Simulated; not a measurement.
# Ag_Si (−1) in a 72-atom cell of SiO2 (P3_121), part 2 of 2

How does the lattice of SiO2 (P3_121) respond to Ag_Si at charge −1, and which states lie at the filling edge? The model is a cell of 72 host atoms with 1 Si taken out and 1 Ag put in.

Plane-wave PAW DFT, r2SCAN; relaxation and single points of a defect supercell at fixed charge in a uniform background.

So far: The structure; Relaxation, r2SCAN.

## 3. Single point on the relaxed structure

Level of this step: plane-wave PAW DFT, r2SCAN; single point of a charged defect supercell on the structure relaxed with r2SCAN; PAW set soft_1.

Defect states can disperse in a cell of this size, so the energy is taken again at a 2×2×2 shifted mesh, on the relaxed structure. This run also reports how far each state near the gap is spread.

The sampling is now a 2×2×2 shifted mesh.

The input, qm1.point/input.yaml:

```yaml
crystal:
  checkpoint: "../qm1.relax.run"
  host: checkpoint
total_charge: -1
basis:
  ecutwfc: 500
  xc_grid: 2
hamiltonian:
  xc: r2scan
  pseudopotentials: { kind: paw, paw: { folder: soft_1 } }
kpoints:
  mp_grid: { grid: [2, 2, 2], shift: [0.5, 0.5, 0.5] }
scf:
  occupations: { method: fermi_dirac, width: 0.01 }
  max_iter: 100
output:
  forces: true
  eigenvalues: true
  charged_corrections:
    epsilon: [2.49, 2.49, 2.52]
    static_epsilon: [4.64, 4.64, 4.86]
    defect_position: [0.265514, 0.265514, 0.5]
  eigenstates: { localisation: true }
  populations: true
  band_densities: [{ bands: [v1, v1] }, { bands: [c1, c1] }]
  write_density: true
  write_potential: true
  volumetric_format: npy
  elf: true
checkpoint:
  read: "../qm1.relax.run"
  write: "../qm1.point.run"
  compress: false
  write_wavefunctions: false
  write_every: 100000
```

Run with:

```sh
dft run input.yaml --threads 4 --pin off --max-ram 15073MiB --backend cpu --events-out ev --progress --plain --runs-dir out
```

Numbers of over 12 decimals in the logs are rounded to 6 here.

The program printed:

```text
[...]
crystal.checkpoint: the structure is that of <dir>, a `relax` run, at its step 18: its result, under r2scan at a charge of -1 e; 72 atoms read, 0 with a starting moment; crystal.structure_sha256 for this input is
[...]
Crystal: 72 atoms, lattice volume = 908.797 Å³
Basis set: ecut = 500 eV, 23025 PW (Γ), exchange–correlation on 144×144×160 points (8 copies of the dense FFT grid, shifted against one another)
Bands: 272, of which v1, the nominal top of the filled ones, is band 200 counted from 1 (199 counted from 0)
Symmetry: 1 space group operations
[...]
k-points: 4 of 8 (time reversal used)
[...]
Stability of the state it starts from, as read at its close in the unpolarized treatment: not read negative (Ritz values of 1 − χ₀K, real part plus size of imaginary part, from 0.95 to 1.2, by its mixing steps under no symmetry)
[...]
SCF iter   5: F=-49670.720781 eV  HF=-49670.720781 eV  |F-HF|=1.21e-9  |Δ(HF+E_count)|=   1.34e-7  Δρ=2.74e-6  dr2=7.20e-8  dr2_τ=4.99e-9  ethr=2.50e-11  ⟨swp⟩=13.0  Hψ=8378  notcnv=0
SCF 1 converged in 5 iterations: F = -49670.720781 eV  dr2 = 7.20e-8
[...]
SCF converged after 5 iterations
Free energy (F): -49670.720781 eV
[...]
Internal energy: -49670.720781 eV  (E = F + TS)
E sigma→0 (E₀):  -49670.720781 eV
Fermi energy:    4.130329 eV
[...]
--- Forces (eV/Å), atoms counted from 1 ---
  atom   1  Si     0.00126549     0.00185520    -0.00179101
  atom   2  Si    -0.00432772     0.00303437     0.00100189
  [... 1 atom left out ...]
  atom   4  O      0.00583858    -0.00638605     0.00305380
  [... 4 atoms left out ...]
  atom   9  O      0.00133864    -0.00166740    -0.00207047
  atom  10  Ag    -0.00161864     0.00213550    -0.00132566
  [... 1 atom left out ...]
  atom  12  Si     0.00498833     0.00271557     0.00093361
  [... 1 atom left out ...]
  atom  14  O     -0.00110401     0.00283695     0.00185926
  [... 1 atom left out ...]
  atom  16  O     -0.00688679     0.00306767    -0.00500092
  [... 15 atoms left out ...]
  atom  32  O      0.00031757    -0.00078428    -0.00184087
  [... 5 atoms left out ...]
  atom  38  Si    -0.00140772     0.00179928     0.00606378
  [... 6 atoms left out ...]
  atom  45  O      0.00060276     0.00124284     0.00007985
  [... 27 atoms left out ...]
  max |Σ_I F_I| component: 3.22e-3 eV/Å
[...]
F Makov-Payne    = n/a  (the rows are of the electrons' constant alone; dft place-levels tells what screens the charge)
[...]
--- Band table (eV) ---
[...]
[... further k-points left out ...]
--- Löwdin populations: 72 sites ---
  site symbol       q [e]
     0     Si      2.2047
     1     Si      2.2565
  [... 1 atom left out ...]
     3      O      6.8390
  [... 4 atoms left out ...]
     8      O      6.7878
     9     Ag     17.6184
  [... 1 atom left out ...]
    11     Si      2.2566
  [... 1 atom left out ...]
    13      O      6.7878
  [... 1 atom left out ...]
    15      O      6.8391
  [... 15 atoms left out ...]
    31      O      6.7900
  [... 5 atoms left out ...]
    37     Si      2.2431
  [... 6 atoms left out ...]
    44      O      6.7900
  [... 27 atoms left out ...]
  spilling = 0.013082 (of n_electrons = 400.000000)
--- Band densities, each state counted as filled ---
  window                                       electrons  max residual (eV)  cut levels
  bands: [v1, v1]                               2.000000             1.0e-9           0
  bands: [c1, c1]                               2.000000             1.7e-4           0
```

Wall time 2.1 min (4 threads of Intel Xeon Platinum 8259CL at 2.50GHz (Skylake/Cascade Lake), shared host); peak memory 5.6 GiB; 7.6 min of CPU time.

Under r2SCAN at a 2×2×2 shifted mesh the largest force component on this structure is 0.01 eV/Å.

From eigenstates.tsv, first k-point; energies on the run's zero. The participation number counts the atoms that a state is spread over, of 72; bands count from 0.

```
spin  band  energy (eV)  occupation  participation  largest share on  share
both   194        2.322        2.00           12.6               O16   0.17
both   195        2.486        2.00            8.6              Ag10   0.20
both   196        2.873        2.00            3.9               O16   0.35
both   197        3.173        2.00            4.3                O4   0.32
both   198        3.193        2.00            5.4                O9   0.25
both   199        3.670        2.00            4.2                O4   0.28
both   200        4.590        0.00            4.5              Ag10   0.40
both   201        9.522        0.00           60.0              Ag10   0.04
both   202       10.208        0.00           43.9              Ag10   0.07
both   203       10.344        0.00           55.6               O25   0.03
both   204       10.442        0.00           54.1               O61   0.04
```

Under r2SCAN at the first k-point of a 2×2×2 shifted mesh, the highest filled state is spread over 4 of 72 atoms, and the lowest empty one, 0.92 eV above it, is spread over 5 of 72 atoms.

Löwdin populations of the atoms near the centre, and their excess over far atoms of the same element, which can also hold differences between inequivalent host sites (the log counts sites from 0):

```csv
atom,distance from the centre (Å),electrons,excess
Ag10,0.60,17.618,-
O4,1.81,6.839,0.043
O16,1.82,6.839,0.043
O9,2.09,6.788,-0.008
O14,2.10,6.788,-0.008
Si12,2.95,2.257,0.050
Si2,2.95,2.257,0.050
O32,3.24,6.790,-0.006
```

Smooth density of the highest filled band in the ab plane at fractional z = 0.500, through the centre, with atoms of O and Ag and Si within 0.45 Å of it.

Values in Å⁻³, 13 rows by 16 columns, each cell a mean:
```
0.00 0.00 0.00 0.00 0.00 0.00 0.00 0.00 0.00 0.00 0.00 0.00 0.00 0.00 0.00 0.00
0.00 0.00 0.00 0.00 0.00 0.00 0.00 0.00 0.00 0.00 0.00 0.00 0.00 0.00 0.00 0.00
0.00 0.00 0.00 0.00 0.00 0.00 0.00 0.00 0.00 0.00 0.00 0.00 0.00 0.00 0.00 0.00
0.00 0.00 0.00 0.00 0.00 0.00 0.00 0.00 0.00 0.00 0.00 0.00 0.00 0.00 0.00 0.00
0.00 0.00 0.00 0.00 0.00 0.00 0.00 0.00 0.00 0.00 0.00 0.00 0.00 0.00 0.00 0.00
0.00 0.00 0.00 0.00 0.00 0.00 0.00 0.00 0.00 0.00 0.00 0.00 0.00 0.00 0.00 0.00
0.00 0.00 0.00 0.01 0.03 0.00 0.00 0.00 0.00 0.00 0.00 0.00 0.00 0.00 0.00 0.00
0.00 0.00 0.00 0.00 0.00 0.06 0.05 0.01 0.00 0.00 0.00 0.00 0.00 0.00 0.00 0.00
0.00 0.00 0.00 0.01 0.13 0.36 0.09 0.01 0.00 0.00 0.00 0.00 0.00 0.00 0.00 0.00
0.00 0.00 0.00 0.01 0.13 0.09 0.00 0.02 0.01 0.00 0.00 0.00 0.00 0.00 0.00 0.00
0.00 0.00 0.00 0.00 0.00 0.00 0.00 0.00 0.00 0.00 0.00 0.00 0.00 0.00 0.00 0.00
0.00 0.00 0.00 0.00 0.00 0.00 0.00 0.00 0.00 0.00 0.00 0.00 0.00 0.00 0.00 0.00
0.00 0.00 0.00 0.00 0.00 0.00 0.00 0.00 0.00 0.00 0.00 0.00 0.00 0.00 0.00 0.00
```
Columns run along a (9.8 Å), rows up along b (9.8 Å). Atoms in or near the plane, at fractional coordinates: O at (0.47, 0.25), Ag at (0.33, 0.33), O at (0.25, 0.47), Si at (0.25, 0.78), Si at (0.78, 0.25), Si at (0.75, 0.76).

Smooth density of the lowest empty band in the ab plane at fractional z = 0.500, through the centre, with atoms of O and Ag and Si within 0.45 Å of it.

Values in Å⁻³, 13 rows by 16 columns, each cell a mean:
```
0.00 0.00 0.00 0.00 0.00 0.00 0.00 0.00 0.00 0.00 0.00 0.00 0.00 0.00 0.00 0.00
0.00 0.00 0.00 0.00 0.00 0.00 0.00 0.00 0.00 0.00 0.00 0.00 0.00 0.00 0.00 0.00
0.00 0.00 0.00 0.00 0.00 0.00 0.00 0.00 0.00 0.00 0.00 0.00 0.00 0.00 0.00 0.00
0.00 0.00 0.00 0.00 0.00 0.00 0.00 0.00 0.00 0.00 0.00 0.00 0.00 0.00 0.00 0.00
0.00 0.00 0.00 0.00 0.00 0.00 0.00 0.00 0.00 0.00 0.00 0.00 0.00 0.00 0.00 0.00
0.00 0.00 0.00 0.01 0.03 0.01 0.00 0.00 0.00 0.00 0.00 0.00 0.00 0.00 0.00 0.00
0.00 0.00 0.00 0.04 0.06 0.01 0.01 0.02 0.01 0.00 0.00 0.00 0.00 0.00 0.00 0.00
0.00 0.00 0.00 0.06 0.09 0.11 0.06 0.03 0.01 0.00 0.00 0.00 0.00 0.00 0.00 0.00
0.00 0.00 0.00 0.01 0.37 0.72 0.19 0.01 0.01 0.01 0.00 0.00 0.00 0.00 0.00 0.00
0.00 0.00 0.00 0.01 0.10 0.27 0.09 0.08 0.07 0.02 0.00 0.00 0.00 0.00 0.00 0.00
0.00 0.00 0.00 0.00 0.00 0.00 0.03 0.01 0.02 0.00 0.00 0.00 0.00 0.00 0.00 0.00
0.00 0.00 0.00 0.00 0.00 0.00 0.00 0.00 0.00 0.00 0.00 0.00 0.00 0.00 0.00 0.00
0.00 0.00 0.00 0.00 0.00 0.00 0.00 0.00 0.00 0.00 0.00 0.00 0.00 0.00 0.00 0.00
```
Columns run along a (9.8 Å), rows up along b (9.8 Å). Atoms in or near the plane, at fractional coordinates: O at (0.47, 0.25), Ag at (0.33, 0.33), O at (0.25, 0.47), Si at (0.25, 0.78), Si at (0.78, 0.25), Si at (0.75, 0.76).

Electrostatic potential energy in the ab plane at fractional z = 0.500, through the centre, with atoms of O and Ag and Si within 0.45 Å of it. With pseudopotentials it is smooth inside the atoms' cores, unlike the true potential.

Values in eV, 13 rows by 16 columns, each cell a mean:
```
 11  11  10   5  -9   3   8  10  11  10   9   9   7   7   9  10
 10  10   8  -1 -15 -10   1   4  10   9   9   6  -4  -3   5   9
  9   8   0 -21 -20 -19 -13  -1   9   8   4 -16 -22 -21   0   7
  9   7  -7 -25 -17   1   6   9   9   7  -7 -26 -20  -6   7   9
 10   8   4   2   6   9  10   9   9   7   0  -7   0   7   9   9
 10  10   9   9   7   9  10  10  10   9   8   8   8   9  10  10
 11  11  10  -7 -22   2   6   7   9  10   9   9   8   5   9  10
 11  11   9 -10 -11 -14 -16   1   9  10  10   8  -6 -10   6   9
  9  11  10   1 -19 -10 -19   0   4  10   9   3 -14 -19  -3   3
  9  10   9  -4 -20 -16  -9 -25  -8   9   5 -17 -18 -24  -8  -6
 10  10  10   6   4   7   2  -3   8   8   2 -18 -19  -3   7   9
 11  11  11  10  10  11  11  11  10   9   7   4   6   9  10  10
 11  11  11  10   9   9  11  11  11  10   9   9   9  10  10  11
```
Columns run along a (9.8 Å; values clipped at the 3rd and 97th percentile), rows up along b (9.8 Å). Atoms in or near the plane, at fractional coordinates: O at (0.47, 0.25), Ag at (0.33, 0.33), O at (0.25, 0.47), Si at (0.25, 0.78), Si at (0.78, 0.25), Si at (0.75, 0.76).

From the caveats of place-levels on the r2SCAN run of this state at a 2×2×2 shifted mesh, each cut to its opening words:

- charge −1: its alignment with the host at atomic sites is doubtful: the mean over the far sites moves by -0.0823 eV from their farther parts to their nearer, more than [...]
- charge −1: its displacements don't fall off away from the defect: farther atoms stand 0.094 Å off the host's places

## 4. What came out

```yaml
charge: −1
total_moment: none, the run has no spin polarisation
energy_gained_in_the_first_finished_relaxation_of_this_state_as_set_up: 14.67 eV, from the randomly displaced start
largest_displacement_from_the_ideal_sites: 0.76 Å
neighbours_of_ag10: O 1.92, O 1.92, O 2.12, O 2.12, Si 3.15, Si 3.15 Å
correction_by_place_levels_image_charge_and_alignment_r2scan: 0.20 eV
move_of_ag10_off_its_site: 0.60 Å
highest_filled_state_at_the_first_k_point: spread over 4 of 72 atoms
lowest_empty_state_at_the_first_k_point: 0.92 eV above it, spread over 5 of 72 atoms
```

What this shows: At charge −1 the cell relaxes by 14.67 eV from its start (a figure that depends in part on that start) in its first finished relaxation; after the last one (r2SCAN) atoms stand up to 0.76 Å from the ideal sites; at the first k-point the highest filled state is spread over 4 of 72 atoms and the lowest empty one lies 0.92 eV above it. place-levels (r2SCAN) holds charge −1 at 0 μB (lowest) and 2 μB (0.20 eV over the lowest), and puts (0/−1) at 1.73 eV and (−1/−2) at 3.62 eV above the valence top, with a gap of 6.60 eV. The energy fell by 14.673 eV from the randomly displaced start; against the sites as typed, O9 ends farthest off, by 0.76 Å, once the mean shift is taken out. Ag10 ends 0.60 Å from where it was put, so the defect's name tells the start alone. Against a neutral run at the same places, place-levels reads the difference in charge as narrow (1.85 Å where it is widest against the cell, wide from 1.88 Å); the carrier so read can be that of either run. Limits: r2SCAN makes the gap too small and tends to spread out bound carriers; spin–orbit coupling, which can matter with heavy atoms, is left out.

[Logs are printed without paths, hosts, clocks, repeated set-up lines and the standing remarks that a program may print on its own settings, such as how far it seeks lower states.]

[Hosts, paths, dates, database ids (printed as entryN), source tags and the programs' standing remarks are cut or masked in the printed files.]

[A defect's name tells the site on which it was built; relaxed atoms can leave that site.]

[For some hosts the program warned that the k-mesh of the response run may be too coarse for force constants and the static dielectric constant; such warnings are not shown here.]
